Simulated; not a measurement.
## CdSe (P6_3mc): V_Cd-V_Se, q = 0

One charge state (0) of a complex in CdSe (P6_3mc), run in a cell of 72 host atoms with 1 Cd and 1 Se taken out.

Program: an electronic-structure code. Level of theory: plane-wave PAW DFT, r2SCAN; relaxation and single points of a defect supercell. Results are calculated unless marked as measured.

### Step 1. Starting point

The cell holds 70 atoms: 35 Cd and 35 Se. Cell: a = 13.023 Å, b = 13.023 Å, c = 14.159 Å, α = 90.0°, β = 90.0°, γ = 120.0°. It derives from CdSe (space group P6_3mc). Nearest the centre at fractional (0.500, 0.667, 0.469): Cd41 at 3.34 Å, Se38 at 3.34 Å, Cd67 at 3.34 Å, Se12 at 3.34 Å, Cd43 at 3.34 Å, Se36 at 3.34 Å, Cd44 at 4.17 Å, Se35 at 4.17 Å.

Known beforehand: the electronic dielectric constant, (8.02, 8.02, 8.09), and the static one, (11.43, 11.43, 12.09), computed on the host (DFPT, PBEsol, on the r2SCAN cell), and a cell off the functional's own equilibrium shifts the ionic part.

The cell's shortest repeat is 13.0 Å.

### Step 2. Relaxation, r2SCAN

Random displacements of about 0.05 Å break the site symmetry at the start, so that the relaxation can reach a distorted minimum if there is one. Forces are taken at one point at (¼, ¼, ¼).

The input, q0.relax/input.yaml:

```yaml
crystal:
  lattice:
    - [13.02269516, 0.0, 0.0]
    - [-6.51134758, 11.27798483, 0.0]
    - [0.0, 0.0, 14.15932694]
  atoms:
    - { symbol: Cd, position: [0.11111111, 0.22222222, 2.861e-05] }
    - { symbol: Cd, position: [0.22222222, 0.11111111, 0.25002861] }
    - { symbol: Se, position: [0.11111111, 0.22222222, 0.18797139] }
    - { symbol: Se, position: [0.22222222, 0.11111111, 0.43797139] }
    - { symbol: Cd, position: [0.11111111, 0.22222222, 0.50002861] }
    - { symbol: Cd, position: [0.22222222, 0.11111111, 0.75002861] }
    - { symbol: Se, position: [0.11111111, 0.22222222, 0.68797139] }
    - { symbol: Se, position: [0.22222222, 0.11111111, 0.93797139] }
    - { symbol: Cd, position: [0.11111111, 0.55555556, 2.861e-05] }
    - { symbol: Cd, position: [0.22222222, 0.44444444, 0.25002861] }
    - { symbol: Se, position: [0.11111111, 0.55555556, 0.18797139] }
    - { symbol: Se, position: [0.22222222, 0.44444444, 0.43797139] }
    - { symbol: Cd, position: [0.11111111, 0.55555556, 0.50002861] }
    - { symbol: Cd, position: [0.22222222, 0.44444444, 0.75002861] }
    - { symbol: Se, position: [0.11111111, 0.55555556, 0.68797139] }
    - { symbol: Se, position: [0.22222222, 0.44444444, 0.93797139] }
    - { symbol: Cd, position: [0.11111111, 0.88888889, 2.861e-05] }
    - { symbol: Cd, position: [0.22222222, 0.77777778, 0.25002861] }
    - { symbol: Se, position: [0.11111111, 0.88888889, 0.18797139] }
    - { symbol: Se, position: [0.22222222, 0.77777778, 0.43797139] }
    - { symbol: Cd, position: [0.11111111, 0.88888889, 0.50002861] }
    - { symbol: Cd, position: [0.22222222, 0.77777778, 0.75002861] }
    - { symbol: Se, position: [0.11111111, 0.88888889, 0.68797139] }
    - { symbol: Se, position: [0.22222222, 0.77777778, 0.93797139] }
    - { symbol: Cd, position: [0.44444444, 0.22222222, 2.861e-05] }
    - { symbol: Cd, position: [0.55555556, 0.11111111, 0.25002861] }
    - { symbol: Se, position: [0.44444444, 0.22222222, 0.18797139] }
    - { symbol: Se, position: [0.55555556, 0.11111111, 0.43797139] }
    - { symbol: Cd, position: [0.44444444, 0.22222222, 0.50002861] }
    - { symbol: Cd, position: [0.55555556, 0.11111111, 0.75002861] }
    - { symbol: Se, position: [0.44444444, 0.22222222, 0.68797139] }
    - { symbol: Se, position: [0.55555556, 0.11111111, 0.93797139] }
    - { symbol: Cd, position: [0.44444444, 0.55555556, 2.861e-05] }
    - { symbol: Cd, position: [0.55555556, 0.44444444, 0.25002861] }
    - { symbol: Se, position: [0.44444444, 0.55555556, 0.18797139] }
    - { symbol: Se, position: [0.55555556, 0.44444444, 0.43797139] }
    - { symbol: Cd, position: [0.55555556, 0.44444444, 0.75002861] }
    - { symbol: Se, position: [0.44444444, 0.55555556, 0.68797139] }
    - { symbol: Se, position: [0.55555556, 0.44444444, 0.93797139] }
    - { symbol: Cd, position: [0.44444444, 0.88888889, 2.861e-05] }
    - { symbol: Cd, position: [0.55555556, 0.77777778, 0.25002861] }
    - { symbol: Se, position: [0.44444444, 0.88888889, 0.18797139] }
    - { symbol: Cd, position: [0.44444444, 0.88888889, 0.50002861] }
    - { symbol: Cd, position: [0.55555556, 0.77777778, 0.75002861] }
    - { symbol: Se, position: [0.44444444, 0.88888889, 0.68797139] }
    - { symbol: Se, position: [0.55555556, 0.77777778, 0.93797139] }
    - { symbol: Cd, position: [0.77777778, 0.22222222, 2.861e-05] }
    - { symbol: Cd, position: [0.88888889, 0.11111111, 0.25002861] }
    - { symbol: Se, position: [0.77777778, 0.22222222, 0.18797139] }
    - { symbol: Se, position: [0.88888889, 0.11111111, 0.43797139] }
    - { symbol: Cd, position: [0.77777778, 0.22222222, 0.50002861] }
    - { symbol: Cd, position: [0.88888889, 0.11111111, 0.75002861] }
    - { symbol: Se, position: [0.77777778, 0.22222222, 0.68797139] }
    - { symbol: Se, position: [0.88888889, 0.11111111, 0.93797139] }
    - { symbol: Cd, position: [0.77777778, 0.55555556, 2.861e-05] }
    - { symbol: Cd, position: [0.88888889, 0.44444444, 0.25002861] }
    - { symbol: Se, position: [0.77777778, 0.55555556, 0.18797139] }
    - { symbol: Se, position: [0.88888889, 0.44444444, 0.43797139] }
    - { symbol: Cd, position: [0.77777778, 0.55555556, 0.50002861] }
    - { symbol: Cd, position: [0.88888889, 0.44444444, 0.75002861] }
    - { symbol: Se, position: [0.77777778, 0.55555556, 0.68797139] }
    - { symbol: Se, position: [0.88888889, 0.44444444, 0.93797139] }
    - { symbol: Cd, position: [0.77777778, 0.88888889, 2.861e-05] }
    - { symbol: Cd, position: [0.88888889, 0.77777778, 0.25002861] }
    - { symbol: Se, position: [0.77777778, 0.88888889, 0.18797139] }
    - { symbol: Se, position: [0.88888889, 0.77777778, 0.43797139] }
    - { symbol: Cd, position: [0.77777778, 0.88888889, 0.50002861] }
    - { symbol: Cd, position: [0.88888889, 0.77777778, 0.75002861] }
    - { symbol: Se, position: [0.77777778, 0.88888889, 0.68797139] }
    - { symbol: Se, position: [0.88888889, 0.77777778, 0.93797139] }
  host:
    repeats: [3, 3, 2]
    atoms:
      - { symbol: Cd, position: [0.33333333, 0.66666667, 5.722e-05] }
      - { symbol: Cd, position: [0.66666667, 0.33333333, 0.50005722] }
      - { symbol: Se, position: [0.33333333, 0.66666667, 0.37594278] }
      - { symbol: Se, position: [0.66666667, 0.33333333, 0.87594278] }
basis:
  ecutwfc: 500
  xc_grid: 2
hamiltonian:
  xc: r2scan
  pseudopotentials: { kind: paw, paw: { folder: soft_1 } }
kpoints:
  mp_grid: { grid: [1, 1, 1], shift: [0.25, 0.25, 0.25] }
scf:
  occupations: { method: fixed }
  max_iter: 80
output:
  forces: true
  charged_corrections:
    epsilon: [8.02, 8.02, 8.09]
    static_epsilon: [11.43, 11.43, 12.09]
    defect_position: [0.5, 0.666667, 0.469]
relax:
  f_tol: 0.02
  max_steps: 80
  random_displacement: { amplitude: 0.05, seed: 7178 }
checkpoint:
  write: "../q0.relax.run"
  compress: false
  write_wavefunctions: true
  write_every: 100000
```

On the command line:

```bash
$ dft run input.yaml --threads 32 --pin off --max-ram 56524MiB --backend cuda --events-out ev --progress --plain --runs-dir out --max-vram 78GiB
```

What it wrote:

```text
Engine: dft, aarch64-unknown-linux-gnu
[...]
Pseudopotential: Cd, paw, valence charge 20, recommended cutoff 500 eV (meta_gga), soft_1/Cd.paw
Pseudopotential: Se, paw, valence charge 16, recommended cutoff 500 eV (meta_gga), soft_1/Se.paw
Functional definition: r2SCAN
[...]
Crystal: 70 atoms, lattice volume = 2079.577 Å³
Basis set: ecut = 500 eV, 52785 PW (Γ), exchange–correlation on 192×192×216 points (8 copies of the dense FFT grid, shifted against one another)
Bands: 756, of which v1, the nominal top of the filled ones, is band 630 counted from 1 (629 counted from 0)
[...]
k-points: 1
[...]
Functional: x = r2scan, c = r2scan; τ floored in thin density (d = 2e-4 eV/Å³)
[...]
SCF iter   2: F=—  HF=-481174.120199 eV  |F-HF|=—  |Δ(HF+E_count)|=    1.35e1  Δρ=1.99e-2  dr2=5.79e0  dr2_τ=4.99e-1  ethr=3.10e-3  ⟨swp⟩=3.0  Hψ=1125  notcnv=0  defer=124
[...]
SCF 1 converged in 9 iterations: F = -481173.477565 eV  dr2 = 2.10e-6
[...]
relax step   1: F+E_penalty+E_count = -481173.47756466 eV  Δ(F+E_penalty+E_count) = +0.000e0 eV  max|allowed force component| = 1.079e0 eV/Å  Δτ_max = 0.0000 Å  (9 SCF iters, dr2 threshold 1.00e-5 eV, [...]
[...]
SCF iter   2: F=—  HF=-481174.818284 eV  |F-HF|=—  |Δ(HF+E_count)|=    6.46e0  Δρ=3.42e-3  dr2=1.21e-1  dr2_τ=2.14e-2  ethr=1.23e-4  ⟨swp⟩=3.0  Hψ=1550  notcnv=0  defer=124
[...]
SCF iter   7: F=-481174.860927 eV  HF=-481174.860933 eV  |F-HF|=5.27e-6  |Δ(HF+E_count)|=   3.29e-5  Δρ=2.80e-5  dr2=1.75e-5  dr2_τ=5.67e-7  ethr=5.77e-9  ⟨swp⟩=2.0  Hψ=2619  notcnv=0
[...]
relax step   6: F+E_penalty+E_count = -481175.56072978 eV  Δ(F+E_penalty+E_count) = -3.165e-3 eV  max|allowed force component| = 1.931e-2 eV/Å  Δτ_max = 0.0211 Å  (8 SCF iters, accepted)
[...]
SCF 7 converged in 2 iterations: F = -481175.560730 eV  dr2 = 2.45e-8
[...]
SCF converged after 2 iterations
[...]
```

The job ended after 15 s (1 × NVIDIA GB200 with 32 threads of Arm Neoverse V2, shared host; peak memory 3.8 GiB).

Step by step:

```csv
step,energy less that of the first step (eV),largest force component (eV/Å)
1,0.0000,1.0789
2,-1.3834,0.6090
3,-1.7964,0.4041
4,-2.0154,0.1820
5,-2.0800,0.0399
6,-2.0832,0.0193
```

The atoms that moved most (Å, from the sites as typed, ahead of the random displacement, the mean shift of all atoms taken out):

```csv
atom,dx,dy,dz,length
Cd41,0.013,-0.119,-0.737,0.746
Cd43,-0.578,0.304,0.251,0.700
Cd67,0.557,0.312,0.253,0.687
Se12,0.210,0.158,0.082,0.275
Se36,-0.214,0.153,0.075,0.273
Se38,0.003,-0.007,-0.250,0.250
Cd44,0.009,-0.225,0.030,0.227
Cd5,0.041,0.189,-0.049,0.199
```

The largest force component ends at 0.0193 eV/Å, within the tolerance of 0.02 eV/Å. The energy fell by 2.08 eV, counted from the randomly displaced start.

The atoms nearest to the centre after the run:

```csv
atom,distance (Å)
Se36,3.078
Se12,3.084
Se38,3.115
Cd67,3.979
Cd43,3.996
Cd41,4.003
Cd44,4.138
Se35,4.242
```

### Step 3. Single point

The relaxed structure is kept and the sampling changed to a 2×2×2 shifted mesh. This run also reports how far each state near the gap is spread.

The sampling is now a 2×2×2 shifted mesh.

The input, q0.point/input.yaml:

```yaml
crystal:
  checkpoint: "../q0.relax.run"
  host: checkpoint
basis:
  ecutwfc: 500
  xc_grid: 2
hamiltonian:
  xc: r2scan
  pseudopotentials: { kind: paw, paw: { folder: soft_1 } }
kpoints:
  mp_grid: { grid: [2, 2, 2], shift: [0.5, 0.5, 0.5] }
scf:
  occupations: { method: fermi_dirac, width: 0.01 }
  max_iter: 80
output:
  forces: true
  eigenvalues: true
  charged_corrections:
    epsilon: [8.02, 8.02, 8.09]
    static_epsilon: [11.43, 11.43, 12.09]
    defect_position: [0.5, 0.666667, 0.469]
  eigenstates: { localisation: true }
  populations: true
  band_densities: [{ bands: [v1, v1] }, { bands: [c1, c1] }]
  write_density: true
  write_potential: true
  volumetric_format: npy
  elf: true
checkpoint:
  read: "../q0.relax.run"
  write: "../q0.point.run"
  compress: false
  write_wavefunctions: false
  write_every: 100000
```

What it wrote:

```text
crystal.checkpoint: the structure is that of <dir>, a `relax` run, at its step 6: its result, under r2scan at a charge of 0 e; 70 atoms read, 0 with a starting moment; crystal.structure_sha256 for thi [...]
[...]
Crystal: 70 atoms, lattice volume = 2079.577 Å³
Basis set: ecut = 500 eV, 52785 PW (Γ), exchange–correlation on 192×192×216 points (8 copies of the dense FFT grid, shifted against one another)
Bands: 756, of which v1, the nominal top of the filled ones, is band 630 counted from 1 (629 counted from 0)
[...]
SCF iter   2: F=—  HF=-481174.634385 eV  |F-HF|=—  |Δ(HF+E_count)|=   1.06e-2  Δρ=4.19e-4  dr2=3.74e-3  dr2_τ=5.16e-5  ethr=1.06e-6  ⟨swp⟩=2.0  Hψ=3528  notcnv=0
[...]
SCF iter   6: F=—  HF=-481174.650338 eV  |F-HF|=—  |Δ(HF+E_count)|=   1.84e-6  Δρ=2.35e-6  dr2=2.21e-7  dr2_τ=6.72e-9  ethr=2.00e-10  ⟨swp⟩=2.0  Hψ=4984  notcnv=0
SCF iter   7: F=-481174.650338 eV  HF=-481174.650338 eV  |F-HF|=2.37e-8  |Δ(HF+E_count)|=   1.79e-8  Δρ=1.07e-6  dr2=3.69e-8  dr2_τ=7.66e-10  ethr=7.94e-12  ⟨swp⟩=10.8  Hψ=26622  notcnv=0
SCF 1 converged in 7 iterations: F = -481174.650338 eV  dr2 = 3.69e-8
[...]
SCF converged after 7 iterations
[...]
--- Löwdin populations: 70 sites ---
[...]
spilling = 0.004935 (of n_electrons = 1260.000000)
--- Band densities, each state counted as filled ---
[...]
```

Wall time 11 s (1 × NVIDIA GB200 with 32 threads); peak memory 5.9 GiB; 2.2 min of CPU time.

The column dr2 measures how far the density is from self-consistency, as an energy; F and HF (Harris–Foulkes) agree once it is small.

Under r2SCAN at a 2×2×2 shifted mesh the largest force component on this structure is 0.04 eV/Å.

From eigenstates.tsv, first k-point; energies on the run's zero. The participation number counts the atoms that a state is spread over, of 70; bands count from 0.

```csv
spin,band,energy (eV),occupation,participation,largest share on,share
both,624,5.886,2.00,38.3,Se36,0.06
both,625,5.907,2.00,42.8,Se12,0.05
both,626,5.951,2.00,39.7,Se36,0.07
both,627,6.019,2.00,35.9,Se12,0.09
both,628,6.183,2.00,11.8,Se38,0.23
both,629,6.266,2.00,10.9,Se36,0.23
both,630,8.543,0.00,61.0,Cd67,0.05
both,631,9.064,0.00,45.9,Cd43,0.08
both,632,9.149,0.00,53.1,Cd67,0.06
both,633,9.285,0.00,28.4,Cd41,0.10
both,634,9.425,0.00,43.3,Cd67,0.08
```

Under r2SCAN at the first k-point of a 2×2×2 shifted mesh, the highest filled state is spread over 11 of 70 atoms, and the lowest empty one, 2.28 eV above it, is spread over 61 of 70 atoms.

From the caveats of place-levels on the r2SCAN run of this state at a 2×2×2 shifted mesh, each cut to its opening words:

- charge 0: the far atoms show a dipole or second moment of the defect's charge, for which the correction takes or leaves out 0.121 eV: further moments aren't read, and [...]

### Step 4. Results

```yaml
charge: 0
total_moment: none, the run has no spin polarisation
energy_gained_in_the_first_finished_relaxation_of_this_state_as_set_up: 2.08 eV, from the randomly displaced start
largest_displacement_from_the_ideal_sites: 0.75 Å
atoms_nearest_to_the_centre: Se 3.08, Se 3.08, Se 3.12, Cd 3.98, Cd 4.00, Cd 4.00 Å
highest_filled_state_at_the_first_k_point: spread over 11 of 70 atoms
lowest_empty_state_at_the_first_k_point: 2.28 eV above it, spread over 61 of 70 atoms
```

At charge 0 the cell relaxes by 2.08 eV from its start (a figure that depends in part on that start) in its first finished relaxation; after the last one (r2SCAN) atoms stand up to 0.75 Å from the ideal sites; at the first k-point the highest filled state is spread over 11 of 70 atoms and the lowest empty one lies 2.28 eV above it. place-levels (r2SCAN) holds charge 0 at 0 μB (lowest) and 2 μB (1.83 eV over the lowest), and puts (+1/0) at -0.01 eV (with band filling) (no change of the lowest state) and (0/−1) at 2.01 eV (no change of the lowest state) above the valence top, with a gap of 1.10 eV. The energy fell by 2.083 eV from the randomly displaced start; against the sites as typed, Cd41 ends farthest off, by 0.75 Å, once the mean shift is taken out. Limits: r2SCAN makes the gap too small and tends to spread out bound carriers; spin–orbit coupling, which can matter with heavy atoms, is left out.

[Logs are printed without paths, hosts, clocks, repeated set-up lines and the standing remarks that a program may print on its own settings, such as how far it seeks lower states.]

[Hosts, paths, dates, database ids (printed as entryN), source tags and the programs' standing remarks are cut or masked in the printed files.]

[A defect's name tells the site on which it was built; relaxed atoms can leave that site.]

[For some hosts the program warned that the k-mesh of the response run may be too coarse for force constants and the static dielectric constant; such warnings are not shown here.]
